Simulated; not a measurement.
# Charge state +1 of V_F in InF3 (R-3c), part 2 of 2

Wanted: the geometry of V_F at charge +1 in InF3 (R-3c), and the states that it brings. We take a cell of 64 host atoms with 1 F taken out.

Plane-wave PAW DFT, PBEsol; relaxation and single points of a defect supercell at fixed charge in a uniform background.

So far: The structure; Relaxation, PBEsol.

### Step 3. Single point

Level of this step: plane-wave PAW DFT, PBEsol; single point of a charged defect supercell on the structure relaxed with PBEsol.

Defect states can disperse in a cell of this size, so the energy is taken again at a 2×2×2 shifted mesh, on the relaxed structure. This run also reports how far each state near the gap is spread.

The sampling is now a 2×2×2 shifted mesh.

Contents of qp1.point/input.yaml:

```yaml
crystal:
  checkpoint: "../qp1.relax.run"
  host: checkpoint
total_charge: 1
basis:
  ecutwfc: 420
  xc_grid: 2
hamiltonian:
  xc: pbesol
kpoints:
  mp_grid: { grid: [2, 2, 2], shift: [0.5, 0.5, 0.5] }
scf:
  occupations: { method: fermi_dirac, width: 0.01 }
  max_iter: 80
output:
  forces: true
  eigenvalues: true
  charged_corrections:
    epsilon: [2.34, 2.34, 2.39]
    static_epsilon: [6.02, 6.02, 6.89]
    defect_position: [0.31333, 0.43667, 0.625]
  eigenstates: { localisation: true }
  populations: true
  band_densities: [{ bands: [v1, v1] }, { bands: [c1, c1] }]
  write_density: true
  write_potential: true
  volumetric_format: npy
checkpoint:
  read: "../qp1.relax.run"
  write: "../qp1.point.run"
  compress: false
  write_wavefunctions: false
  write_every: 100000
```

Run with:

```bash
$ dft run input.yaml --threads 4 --pin off --max-ram 7536MiB --backend cpu --events-out ev --progress --plain --runs-dir out
```

Numbers of over 12 decimals in the logs are rounded to 6 here.

The program printed:

```text
[...]
crystal.checkpoint: the structure is that of <dir>, a `relax` run, at its step 6: its result, under pbesol at a charge of 1 e; 63 atoms read, 0 with a starting moment; crystal.structure_sha256 for this input is
[...]
Crystal: 63 atoms, lattice volume = 974.261 Å³
Basis set: ecut = 420 eV, 19017 PW (Γ), exchange–correlation on 160×160×160 points (8 copies of the dense FFT grid, shifted against one another)
Bands: 331, of which v1, the nominal top of the filled ones, is band 268 counted from 1 (267 counted from 0)
Symmetry: 1 space group operations
[...]
k-points: 4 of 8 (time reversal used)
[...]
Stability of the state it starts from, as read at its close in the unpolarized treatment: not read negative (Ritz values of 1 − χ₀K, real part plus size of imaginary part, from 1.0 to 1.3, by its mixing steps under no symmetry)
[...]
iter 1 solved again at ethr=4.50e-8 eV; its pass at ethr=3.10e-3 eV (dr2=2.41e-4 eV) is discarded
[...]
SCF iter   5: F=-126056.037676 eV  HF=-126056.037676 eV  |F-HF|=1.21e-8  |Δ(HF+E_count)|=   3.57e-7  Δρ=2.62e-6  dr2=4.60e-8  ethr=1.87e-11  ⟨swp⟩=8.2  Hψ=8092  notcnv=0
SCF 1 converged in 5 iterations: F = -126056.037676 eV  dr2 = 4.60e-8
[...]
SCF converged after 5 iterations
Free energy (F): -126056.037676 eV
[...]
Internal energy: -126056.037676 eV  (E = F + TS)
E sigma→0 (E₀):  -126056.037676 eV
Fermi energy:    2.972413 eV
[...]
--- Forces (eV/Å), atoms counted from 1 ---
  atom   1  In    -0.00027530     0.00168557     0.00218710
  atom   2  In     0.00183092     0.00025185     0.00038411
  [... 7 atoms left out ...]
  atom  10  In     0.00001419     0.00223484     0.00345365
  atom  11  F      0.00159648    -0.00101482    -0.00041898
  atom  12  F     -0.00100702    -0.00059454     0.00078004
  [... 1 atom left out ...]
  atom  14  F      0.00115306    -0.00058168    -0.00223015
  atom  15  F     -0.00140252     0.00172285    -0.00125024
  [... 2 atoms left out ...]
  atom  18  F     -0.00073004     0.00076529    -0.00050610
  [... 10 atoms left out ...]
  atom  29  F     -0.00183937    -0.00143253     0.00099849
  [... 5 atoms left out ...]
  atom  35  F      0.00115561     0.00087578     0.00035043
  [... 10 atoms left out ...]
  atom  46  F      0.00156617     0.00073121     0.00229437
  [... 9 atoms left out ...]
  atom  56  In    -0.00010983    -0.00303285    -0.00322660
  [... 7 atoms left out ...]
  max |Σ_I F_I| component: 2.43e-5 eV/Å
[...]
F Makov-Payne    = n/a  (the rows are of the electrons' constant alone; dft place-levels tells what screens the charge)
[...]
--- Band table (eV) ---
[...]
[... further k-points left out ...]
--- Löwdin populations: 63 sites ---
  site symbol       q [e]
     0     In     11.5122
     1     In     11.5008
  [... 7 atoms left out ...]
     9     In     11.4653
    10      F      7.4527
    11      F      7.4538
  [... 1 atom left out ...]
    13      F      7.4522
    14      F      7.4532
  [... 2 atoms left out ...]
    17      F      7.4538
  [... 10 atoms left out ...]
    28      F      7.4532
  [... 5 atoms left out ...]
    34      F      7.4527
  [... 10 atoms left out ...]
    45      F      7.4522
  [... 9 atoms left out ...]
    55     In     11.4653
  [... 7 atoms left out ...]
  spilling = 0.002907 (of n_electrons = 536.000000)
--- Band densities, each state counted as filled ---
  window                                       electrons  max residual (eV)  cut levels
  bands: [v1, v1]                               2.000000             1.8e-9           0
  bands: [c1, c1]                               2.000000             3.9e-4           0
```

Elapsed: 95 s, on 4 threads of Arm Neoverse V1, shared host; peak memory 5.2 GiB.

Under PBEsol at a 2×2×2 shifted mesh the largest force component on this structure is 0.00 eV/Å.

From eigenstates.tsv, first k-point; energies on the run's zero. The participation number counts the atoms that a state is spread over, of 63; bands count from 0.

```csv
spin,band,energy (eV),occupation,participation,largest share on,share
both,262,0.801,2.00,32.1,F30,0.06
both,263,0.811,2.00,18.5,F8,0.13
both,264,0.815,2.00,23.1,F63,0.13
both,265,0.855,2.00,36.4,F7,0.04
both,266,0.865,2.00,23.5,F8,0.08
both,267,0.880,2.00,26.0,F30,0.06
both,268,5.061,0.00,48.2,In10,0.06
both,269,6.300,0.00,28.1,In10,0.10
both,270,6.801,0.00,18.0,In10,0.14
both,271,7.045,0.00,36.8,In10,0.07
both,272,7.340,0.00,37.3,In40,0.05
```

Under PBEsol at the first k-point of a 2×2×2 shifted mesh, the highest filled state is spread over 26 of 63 atoms, and the lowest empty one, 4.18 eV above it, is spread over 48 of 63 atoms.

Valence electrons by atom (Löwdin), nearest atoms first, with the excess over far atoms of the same element, which can also hold differences between inequivalent host sites (the log counts sites from 0):

```csv
atom,distance from the centre (Å),electrons,excess
In56,2.39,11.465,-0.040
In10,2.40,11.465,-0.040
F18,2.80,7.454,-0.004
F12,2.81,7.454,-0.004
F35,2.83,7.453,-0.006
F29,2.83,7.453,-0.005
F11,2.84,7.453,-0.006
F15,2.84,7.453,-0.005
```

Smooth density of the highest filled band in the ac plane at fractional y = 0.437, through the centre, with atoms of F within 0.45 Å of it.

Ten steps, logarithmic in the rise over the least value, from '0' (0.00 Å⁻³) to '9' (0.21 Å⁻³), each cell a mean:
```
00000000000000000000001100000000
00000000000000000000000000000000
00000000000000000000000000000000
00000000000000000000000000000000
00000000000000000000000000000000
00000000000000000000000000000000
00000000000000000000000111000000
01000000000000001100000135300000
00000000000000000000000025620000
00000000000000000000000002652000
00000000000000000000000000232100
00000000000000000000000000000000
00000000000000000000000000000000
00000000000000000000000000000000
00010000000000000000000000000000
00000000000000000000000000000000
00000000000000000000000000000000
00000001110000000000000000000000
22100002442100001110000000000001
24310002687310002552000012310001
12320001489520001564200035541000
00110000379730000133200013421000
00000000136641001001000000100000
00000000002221000000000000000000
```
Columns run along a (11.5 Å), rows up along c (11.5 Å). Atoms in or near the plane, at fractional coordinates: F at (0.31, 0.13), F at (0.81, 0.13), F at (0.82, 0.62).

Smooth density of the lowest empty band in the ac plane at fractional y = 0.437, through the centre, with atoms of F within 0.45 Å of it.

Ten even steps from '_' (0.01 × 1e-2 Å⁻³) to '@' (3.31 × 1e-2 Å⁻³), each cell a mean:
```
::::::::..____________________............____________________..
..........______________________________________________________
________________________________________________________________
________________________________________________________________
________________________________________________________________
________________________________________________________________
__________............__________________________________________
..________..............::....____..________________________....
....________....::::::::--====::__::::____________::**--____..::
::::__________......::--==**%%##==..________________==++____..::
::::::..__________....::--**@@@@##++==::..__________________..::
....::::..____________..::--**%%##++++++--..________________..::
....::::..________________..::--++==++**++::..________________..
____......____________________....::::----::..__________________
______________________________________........__________________
________________________________________________________________
________________________________________________________________
________________________________________________________________
________________________________________________________________
__________________________________________________..____________
__________________::++..____..____________________--##::____..__
..__________________----____......__________________--==____..::
......______________________..........______________________..::
....::....__________________............____________________..::
```
Columns run along a (11.5 Å), rows up along c (11.5 Å). Atoms in or near the plane, at fractional coordinates: F at (0.31, 0.13), F at (0.81, 0.13), F at (0.82, 0.62).

Electrostatic potential energy in the ac plane at fractional y = 0.437, through the centre, with atoms of F within 0.45 Å of it. With pseudopotentials it is smooth inside the atoms' cores, unlike the true potential.

Values in eV, 13 rows by 16 columns, each cell a mean:
```
-10 -10   4   9  11  11   9   4 -10 -10   4   9  11  10   9   4
  8   6   7   9  10  11  11  10   8   6   7   9  11  11  10  10
 10   9   9   9  10  10  11  11  10   9   9  10  10  11  11  11
  3   8   9   8   9   9   9   9   4   8   8   8   6   9   9   9
 -6  -7   9   8   8   7   6   5  -9  -3   8   7 -21 -21   3   3
-20  -1   8   9   9   8   5  -4 -16  -5   7   9   4 -14  -2 -15
-25 -17   4   9  10   9   8   2 -20 -25  -2   8  10  10   8  -4
  3  -1   5   9  10  11  10   9   4  -4   0   7  10  11  10   8
 10   8   8  10  11  11  11  11  10   8   7   8  10  11  11  10
 10   9   8   9  10  10  10  10  10   9   8   9  10  10  10  10
 -9   3   8   7 -12  -1   8   7  -8   3   8   6 -13  -2   8   7
 -7   0   9   8 -11 -28  -2  -8  -7   1   9   9 -10 -28  -2  -7
-29 -10   7  10  10   5   4 -15 -29 -10   7  10  10   6   4 -14
```
Columns run along a (11.5 Å; values clipped at the 3rd and 97th percentile), rows up along c (11.5 Å). Atoms in or near the plane, at fractional coordinates: F at (0.31, 0.13), F at (0.81, 0.13), F at (0.82, 0.62).

From the caveats of place-levels on the PBEsol run of this state at a 2×2×2 shifted mesh, each cut to its opening words:

- charge +1: it parts from the run at its places by a charge that spreads by about 2.7 Å along one vector (1.5 Å or more is wide), by its potential at epsilon [2.34, 2.34, [...]
- charge +1: its alignment with the host at atomic sites is doubtful: the mean over the far sites moves by +0.0537 eV from their farther parts to their nearer, more than [...]
- charge +1: its displacements don't fall off away from the defect: farther atoms stand 0.072 Å off the host's places

### Step 4. Summary of results

| Quantity | Value |
| --- | --- |
| charge | +1 |
| total moment | none, the run has no spin polarisation |
| energy gained in the first finished relaxation of this state as set up | 1.86 eV, from the randomly displaced start |
| largest displacement from the ideal sites | 0.32 Å |
| atoms nearest to the centre | In 2.39, In 2.40, F 2.80, F 2.81, F 2.83, F 2.83, F 2.84, F 2.84 Å |
| highest filled state at the first k-point | spread over 26 of 63 atoms |
| lowest empty state at the first k-point | 4.18 eV above it, spread over 48 of 63 atoms |

What this shows: At charge +1 the cell relaxes by 1.86 eV from its start (a figure that depends in part on that start) in its first finished relaxation; after the last one (PBEsol) atoms stand up to 0.32 Å from the ideal sites; at the first k-point the highest filled state is spread over 26 of 63 atoms and the lowest empty one lies 4.18 eV above it. place-levels (PBEsol) holds charge +1 at 0 μB, and puts (+1/0) at 4.22 eV (no change of the lowest state) above the valence top, with a gap of 4.17 eV. The energy fell by 1.864 eV from the randomly displaced start; against the sites as typed, In56 ends farthest off, by 0.32 Å, once the mean shift is taken out. Against a neutral run at the same places, place-levels reads the difference in charge as wide (2.73 Å where it is widest against the cell, wide from 1.54 Å); the carrier so read can be that of either run. Limits: PBEsol makes the gap too small and tends to spread out bound carriers; spin–orbit coupling, which can matter with heavy atoms, is left out.

[Logs are printed without paths, hosts, clocks, repeated set-up lines and the standing remarks that a program may print on its own settings, such as how far it seeks lower states.]

[Hosts, paths, dates, database ids (printed as entryN), source tags and the programs' standing remarks are cut or masked in the printed files.]

[A defect's name tells the site on which it was built; relaxed atoms can leave that site.]

[For some hosts the program warned that the k-mesh of the response run may be too coarse for force constants and the static dielectric constant; such warnings are not shown here.]
